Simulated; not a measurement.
**MnPt: intrinsic spin Hall effect**

Aim: the intrinsic spin Hall conductivity of MnPt and its change with filling.

Calculated with an electronic-structure code; LDA, plane waves, spinors with spin–orbit coupling; Wannier interpolation.

## Step 1: Set-up

Symmetry: P4/mmm, No. 123, tetragonal system. The conventional cell has a = 2.830 Å, b = 2.830 Å, c = 3.660 Å, α = 90.00°, β = 90.00°, γ = 90.00°. Mn has 8 Pt at 2.71 Å and 4 Mn at 2.83 Å nearest. Pt has 8 Mn at 2.71 Å and 4 Pt at 2.83 Å nearest. Farther neighbours are not listed.

The cell is taken from the Crystallography Open Database. 

## Step 2: Self-consistent run

Anomalous and spin Hall currents need spin–orbit coupling here, so the states are spinors from the start. The run fixes the density and the energy scale for the windows of the Wannier step. With the coupling on, the direction of the moments lowers the symmetry and decides which components may be finite. A path through the zone is solved too, as a test for the model.

Starting order: parallel moments, majority spin along (0.00, 0.00, 1.00).

input.yaml

```yaml
crystal:
  lattice:
    - [2.83, 0.0, 0.0]
    - [0.0, 2.83, 0.0]
    - [0.0, 0.0, 3.66]
  atoms:
    - { symbol: Mn, position: [0.0, 0.0, 0.0], spin: 3.5, spin_axis: [0.0, 0.0, 1.0] }
    - { symbol: Pt, position: [0.5, 0.5, 0.5] }
kpoints:
  mp_grid: { grid: [7, 7, 6] }
  band_path:
    path:
      - [0.0, 0.0, 0.0]
      - [0.0, 0.5, 0.0]
      - [0.5, 0.5, 0.0]
      - [0.0, 0.0, 0.0]
      - [0.0, 0.0, 0.5]
      - [0.0, 0.5, 0.5]
    npoints: 15
scf:
  occupations: { method: fermi_dirac, width: 0.05 }
  n_extra_bands: 21
  max_iter: 120
  mixing: { algorithm: anderson, beta: 0.1 }
hamiltonian:
  xc: lda
  pseudopotentials: { kind: nc_fr }
magnetization:
  noncollinear: true
  spin_orbit: true
basis:
  ecutwfc: 1040.0
output:
  write_bands: true
  eigenvalues: true
checkpoint:
  write: ck
```

On the command line:

```sh
> dft run input.yaml --threads 2 --pin off --max-ram 5120MiB --backend cpu --events-out ev --progress --plain --runs-dir out
```

Output:

```text
Error: no pseudopotential record for Mn at <dir> Nothing was run.
  By this build's list the table `kind: nc_fr`, `accuracy: standard` of `hamiltonian.pseudopotentials` has no Mn in this build's library.
Fix: name a record of your own for Mn alone.
  For LDA this build's library has no other record for Mn that a `kind: nc_fr` deck can take. What follows is what a deck of another `kind` or functional would find; either is another calculation.
  For LDA it has Mn in tables that a scalar-relativistic kind selects in `hamiltonian.pseudopotentials`:
    kind: nc       accuracy: standard or stringent
    kind: paw      source: jth
  For PBE (`xc_functional: pbe` under `hamiltonian.pseudopotentials`) it has Mn under
    kind: nc_fr    accuracy: standard or stringent
    kind: paw_fr   source: dft (records made by j only under `magnetization.spin_orbit: true`) (the limits of `source: dft`: that key's Limitations)
  For PBEsol (`xc_functional: pbesol` under `hamiltonian.pseudopotentials`) it has Mn under
    kind: nc_fr    accuracy: standard or stringent
  To change Mn alone, name a record of the deck's `kind` under `hamiltonian.pseudopotentials.paw`, as `Mn: <path>` (`python -m dft.pseudopotential add <file.upf> <file.paw>` makes one from a UPF file).
  `python` is the interpreter of the environment that holds the engine's wheel, or a checkout's `.venv/bin/python`.
```

Wall time 0.5 s (2 threads of Arm Neoverse V2, shared host); peak memory 0.065 GiB.

The run ended with an error.

The program's message: “Error: no pseudopotential record for Mn at <dir> Nothing was run.”

## Step 3: What came out

| Item | Value |
| --- | --- |
| Hall conductivities | none obtained |

In words: The self-consistent run ended with an error, so no Wannier model was built.

[Logs and program files are shortened in this print: banners, set-up blocks, solver, clock and traceback lines can be left out without a mark of their own.]

[Logs are printed without paths, hosts, clocks, repeated set-up lines and the standing remarks that a program may print on its own settings, such as how far it seeks lower states.]

[Hosts, paths, dates, database ids (printed as entryN), source tags and the programs' standing remarks are cut or masked in the printed files.]

[Where a cell is said to come from a database of computed structures, the database is the Materials Project.]

[Lattice constants of own cells that a recipe calls measured were typed without a cited source.]
